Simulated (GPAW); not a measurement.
**F K-edge XANES of Rb2SiF6 (Fm-3m)**

What does one-electron theory with a core hole give for the F K edge of Rb2SiF6 (Fm-3m)?

Main program and level: GPAW 26.7.0; X-ray absorption from dipole matrix elements to empty bands, plane-wave PAW LDA.

### Step 1. Starting point

The structure is cubic, space group Fm-3m (No. 225). The conventional cell has a = 8.353 Å, b = 8.353 Å, c = 8.353 Å, α = 90.00°, β = 90.00°, γ = 90.00°. Nearest to Rb lie 12 F at 2.98 Å. Si has 6 F at 1.70 Å nearest. F has 1 Si at 1.70 Å and 4 Rb at 2.98 Å nearest. Farther neighbours and most contacts between anions are not listed.

Structure file:

```
Rb Si F
1.0
     0.00000    4.17664    4.17664
     4.17664    0.00000    4.17664
     4.17664    4.17664    0.00000
Rb Si F
2 1 6
Direct
  0.25000 0.25000 0.25000
  0.75000 0.75000 0.75000
  0.00000 0.00000 0.00000
  0.79623 0.20377 0.20377
  0.20377 0.79623 0.79623
  0.20377 0.79623 0.20377
  0.79623 0.79623 0.20377
  0.20377 0.20377 0.79623
  0.79623 0.20377 0.79623
```

### Step 2. Ground state of the crystal

The ground state comes first: it tells whether the system has a gap, which decides how the excited electron is treated.

Contents of scf.py:

```python
import numpy as np
from ase import Atoms
from ase.parallel import parprint, paropen
from gpaw import GPAW, PW, FermiDirac, Mixer, MixerDif, setup_paths
from gpaw.test import gen
setup_paths.insert(0, '.')
gen('F', name='nch1s', xcname='LDA', corehole=(1, 0, 0), write_xml=True)
from gpaw.mpi import world
world.barrier()

atoms = Atoms('Rb2SiF6',
    cell=[[0, 4.17664169, 4.17664169],
     [4.17664169, 0, 4.17664169],
     [4.17664169, 4.17664169, 0]],
    scaled_positions=[[0.25, 0.25, 0.25],
     [0.75, 0.75, 0.75],
     [0, 0, 0],
     [0.79622617, 0.20377383, 0.20377383],
     [0.20377383, 0.79622617, 0.79622617],
     [0.20377383, 0.79622617, 0.20377383],
     [0.79622617, 0.79622617, 0.20377383],
     [0.20377383, 0.20377383, 0.79622617],
     [0.79622617, 0.20377383, 0.79622617]],
    pbc=True)
atoms.calc = calc = GPAW(legacy_gpaw=True, mode=PW(500, force_complex_dtype=True), xc='LDA', setups={3: 'nch1s'},
    kpts={'size': (5, 5, 5), 'gamma': True}, occupations=FermiDirac(0.05),
    charge=0, mixer=Mixer(0.1, 5, 50), maxiter=150,
    convergence={'density': 0.0001, 'eigenstates': 1e-6}, txt='scf.txt')
energy = atoms.get_potential_energy() + calc.get_reference_energy()
ef = calc.get_fermi_level()
out = dict(energy=energy, fermi=ef, forces=atoms.get_forces().tolist())
parprint(f'all-electron energy {energy:.4f} eV, Fermi level {ef:.4f} eV')
ev = np.array([[calc.get_eigenvalues(k, s) for k in range(len(calc.get_ibz_k_points()))] for s in range(calc.get_number_of_spins())])
out['homo'], out['lumo'], out['counts'] = ev[ev < ef].max(), ev[ev > ef].min(), sorted(set((ev < ef).sum((0, 2)).tolist()))
out['filled'] = (ev[:, 0] < ef).sum(1).tolist()
import json
with paropen('out.json', 'w') as f:
    json.dump(out, f)
```

On the command line:

```
$ OMP_NUM_THREADS=1 mpirun -n 2 gpaw python scf.py
```

Numbers of over 12 decimals in the logs are rounded to 6 here.

What it wrote:

```text
Input parameters:
  convergence: {density: 0.0001,
                eigenstates: 1e-06}
  kpts: {gamma: True,
         size: (5, 5, 5)}
  maxiter: 150
  mixer: {backend: pulay,
          beta: 0.1,
          method: separate,
          nmaxold: 5,
          weight: 50}
  mode: {ecut: 500.0,
         force_complex_dtype: True,
         name: pw}
  occupations: {fixmagmom: False,
                name: fermi-dirac,
                width: 0.05}
  setups: {3: nch1s}

Initialize ...

[... PAW data sets ...]

Reference energy: -186065.979353  # eV

Spin-paired calculation

[... convergence settings ...]
Symmetries present (total): 8
  [... symmetry matrices ...]

125 k-points: 5 x 5 x 5 Monkhorst-Pack grid
18 k-points in the irreducible part of the Brillouin zone
       k-points in crystal coordinates                weights
   0:     0.00000000    0.00000000    0.00000000          1/125
   1:     0.00000000    0.20000000    0.20000000          2/125
   2:     0.00000000    0.40000000    0.40000000          2/125
   3:     0.20000000   -0.40000000   -0.40000000          4/125
   4:     0.20000000    0.20000000    0.00000000          4/125
   5:     0.20000000    0.20000000    0.20000000          8/125
   6:     0.20000000    0.40000000   -0.40000000          8/125
   7:     0.20000000    0.40000000    0.20000000          8/125
   8:     0.20000000    0.40000000    0.40000000          8/125
   9:     0.40000000   -0.20000000   -0.40000000          8/125
          ...
  17:     0.40000000    0.40000000    0.40000000          8/125

Wave functions: Plane wave expansion
  Cutoff energy: 500.000 eV
  Number of coefficients (min, max): 3683, 3721
  Pulay-stress correction: 0.000000 eV/Ang^3 (de/decut=0.000000)
  Using FFTW library
  Wavefunction extrapolation:
    Improved wavefunction reuse through dual PAW basis

Occupation numbers: Fermi-Dirac:
  width: 0.0500  # eV

Eigensolver
   Davidson(niter=2)

Densities:
  Coarse grid: 32*32*32 grid
  Fine grid: 64*64*64 grid
  Total Charge: 0.000000

Density mixing:
  Method: separate
  Backend: pulay
  Linear mixing parameter: 0.1
  old densities: 5
  Width of damping distribution: 1.1
  Damping of long wavelength oscillations: 50

[... Hamiltonian set-up ...]
Number of atoms: 9
Number of atomic orbitals: 38
Number of bands in calculation: 38
Number of valence electrons: 64
Bands to converge: occupied

... initialized

Initializing position-dependent things.

Density initialized from atomic densities
Creating initial wave functions:
  38 bands from LCAO basis set

                           Rb
                    F

                      F
              F           F

                   F
                    F
              Rb

       Si

Atomic positions and initial magnetic moments

Positions:
   0 Rb     2.088321    2.088321    2.088321    ( 0.0000,  0.0000,  0.0000)
   1 Rb     6.264963    6.264963    6.264963    ( 0.0000,  0.0000,  0.0000)
   2 Si     0.000000    0.000000    0.000000    ( 0.0000,  0.0000,  0.0000)
   3 F      1.702181    4.176642    4.176642    ( 0.0000,  0.0000,  0.0000)
   4 F      6.651103    4.176642    4.176642    ( 0.0000,  0.0000,  0.0000)
   5 F      4.176642    1.702181    4.176642    ( 0.0000,  0.0000,  0.0000)
   6 F      4.176642    4.176642    6.651103    ( 0.0000,  0.0000,  0.0000)
   7 F      4.176642    4.176642    1.702181    ( 0.0000,  0.0000,  0.0000)
   8 F      4.176642    6.651103    4.176642    ( 0.0000,  0.0000,  0.0000)

Unit cell:
           periodic     x           y           z      points  spacing
  1. axis:    yes    0.000000    4.176642    4.176642    32     0.1507
  2. axis:    yes    4.176642    0.000000    4.176642    32     0.1507
  3. axis:    yes    4.176642    4.176642    0.000000    32     0.1507

  Lengths:   5.906663   5.906663   5.906663
  Angles:   60.000000  60.000000  60.000000

Effective grid spacing dv^(1/3) = 0.1644

iter:   1   -52.120483
iter:   2   -51.122234   -1.39  -1.21
iter:   3   -49.992648   -0.73  -1.30
iter:   4   -50.196224   -1.33  -1.56
iter:   5   -49.992646   -1.38  -1.80
iter:   6   -49.987313   -3.22  -2.57
iter:   7   -49.985787c  -4.19  -2.75
iter:   8   -49.986696c  -2.88  -2.83
iter:   9   -49.985148c  -3.06  -2.84
iter:  10   -49.984180c  -4.30  -3.02
iter:  11   -49.984166c  -4.83  -3.65
iter:  12   -49.984160c  -5.76  -4.13c
iter:  13   -49.984158c  -5.95  -4.10c
iter:  14   -49.984157c  -7.61c -4.41c

Converged after 14 iterations.

Dipole moment: (-0.000000, -0.000000, -0.000000) |e|*Ang

Energy contributions relative to reference atoms: (reference = -186065.979353)

Kinetic:        +48.472926
Potential:      -45.690103
External:        +0.000000
XC:             -54.030957
Entropy (-ST):   -0.000000
Local:           +1.263978
SIC:             +0.000000
--------------------------
Free energy:    -49.984157
Extrapolated:   -49.984157

Showing only first 2 kpts
 Kpt  Band  Eigenvalues  Occupancy
  0    30     -1.02740    2.00000
  0    31     -1.02739    2.00000
  0    32      6.08166    0.00000
  0    33      9.44959    0.00000

  1    30     -1.08325    2.00000
  1    31     -1.03128    2.00000
  1    32      6.69532    0.00000
  1    33      9.03652    0.00000

Fermi level: 1.38127

Gap: 7.109 eV
Transition (v -> c):
  (s=0, k=0, n=31, [0.00, 0.00, 0.00]) -> (s=0, k=0, n=32, [0.00, 0.00, 0.00])
No difference between direct/indirect transitions

Forces in eV/Ang:
  0 Rb    0.00000    0.00000    0.00000
  1 Rb    0.00000   -0.00000   -0.00000
  2 Si   -0.00000    0.00000    0.00000
  3 F     0.06872    0.00000    0.00000
  4 F    -0.06872    0.00000    0.00000
  5 F    -0.00000    0.06872    0.00000
  6 F    -0.00000   -0.00000   -0.06872
  7 F    -0.00000    0.00000    0.06872
  8 F    -0.00000   -0.06872   -0.00000
Scalar-relativistic atomic LDA calculation for F (Fluorine, Z=9)
Core hole in 1s state (1s occupation: 2.0)
300 radial gridpoints.
|------------------------------------------------|
|------------------------------------------------|
[... the atom generator's iteration count ...]

Energy contributions:
-------------------------
Kinetic:      +98.924702
XC:            -9.628727
Potential:   -188.480882
-------------------------
Total:        -99.184907

state      eigenvalue         ekin         rmax
-----------------------------------------------
1s^2.0 :   -24.213779    36.855229        0.115
2s^2.0 :    -1.089490     4.159703        0.767
2p^5.0 :    -0.415007     3.378968        0.703
-----------------------------------------------
(units: Bohr and Hartree)

Generating PAW setup
Kinetic energy of the core from tauc = 73.784289
Cutoffs:
rc(s)=1.200
rc(p)=1.200
rc(d)=1.200
rc(vbar)=1.080
rc(comp)=1.200
rc(nct)=1.200

Kinetic energy of the core states: 73.710458
Charge: 0.0
Core electrons: 2.0
Valence electrons: 7.0
Pseudo-core charge: 0.000387
Shape function alpha=6.944
Pseudo-electron charge 6.013308
state    eigenvalue         norm
--------------------------------
2s(2) :    -1.089490     1.062936
*s    :    -0.089490
2p(5) :    -0.415007     0.777410
*p    :     0.584993
*d    :     0.000000
--------------------------------

Diagonalizing with gridspacing h=0.050

state   all-electron     PAW
-------------------------------
2s:      -1.089490    -1.091166
2p:      -0.415007    -0.417133
*d:                    0.051257
*f:                    0.077758
-------------------------------
all-electron energy -186115.9635 eV, Fermi level 1.3813 eV
```

Elapsed: 21 s, on 2 MPI ranks of Arm Neoverse V2, shared host; peak memory 0.26 GiB; 42 s of CPU time.

The mesh shows a gap of 7.11 eV, so the hole is first treated in a charged cell, without the excited electron.

### Step 3. Reference energy of the cell

The photon energy needs a difference of total energies, so the cell and mesh of the coming hole run are first run without a hole.

Changes to scf.py since step 2:

```diff
@@ -25,3 +25,3 @@
 atoms.calc = calc = GPAW(legacy_gpaw=True, mode=PW(500, force_complex_dtype=True), xc='LDA', setups={3: 'nch1s'},
-    kpts={'size': (5, 5, 5), 'gamma': True}, occupations=FermiDirac(0.05),
+    kpts={'size': (4, 4, 4), 'gamma': True}, occupations=FermiDirac(0.02),
     charge=0, mixer=Mixer(0.1, 5, 50), maxiter=150,
```

What it wrote:

```text
Input parameters:
  convergence: {density: 0.0001,
                eigenstates: 1e-06}
  kpts: {gamma: True,
         size: (4, 4, 4)}
  maxiter: 150
  mixer: {backend: pulay,
          beta: 0.1,
          method: separate,
          nmaxold: 5,
          weight: 50}
  mode: {ecut: 500.0,
         force_complex_dtype: True,
         name: pw}
  occupations: {fixmagmom: False,
                name: fermi-dirac,
[...]
2s(2) :    -1.089490     1.062936
*s    :    -0.089490
2p(5) :    -0.415007     0.777410
*p    :     0.584993
*d    :     0.000000
--------------------------------

Diagonalizing with gridspacing h=0.050

state   all-electron     PAW
-------------------------------
2s:      -1.089490    -1.091166
2p:      -0.415007    -0.417133
*d:                    0.051257
*f:                    0.077758
-------------------------------
all-electron energy -186115.9554 eV, Fermi level 1.3816 eV
[key lines of the parts left out:]
Converged after 14 iterations.
Dipole moment: (-0.000000, -0.000000, -0.000000) |e|*Ang
Free energy:    -49.976055
Fermi level: 1.38158
```

Elapsed: 17 s, on 2 MPI ranks; peak memory 0.25 GiB; 34 s of CPU time.

Reference energy: -186115.955 eV with the cores included.

(Part 1 of 2 ends here.)

[Banner, clock and machine lines of the logs are left out without a mark of their own.]

[Logs are printed without paths, hosts, clocks, repeated set-up lines and the standing remarks that a program may print on its own settings, such as how far it seeks lower states.]

[Hosts, paths, dates, database ids (printed as entryN), source tags and the programs' standing remarks are cut or masked in the printed files.]

[Lists of maxima count a maximum above −3 eV only where it reaches 4 % of the highest in the window and stands out from its surroundings by 2 % of it (1.5 % where it reaches 55 %); shoulders and weaker maxima are passed over, and of the rest the first, up to two pre-edge ones and the few strongest are named.]
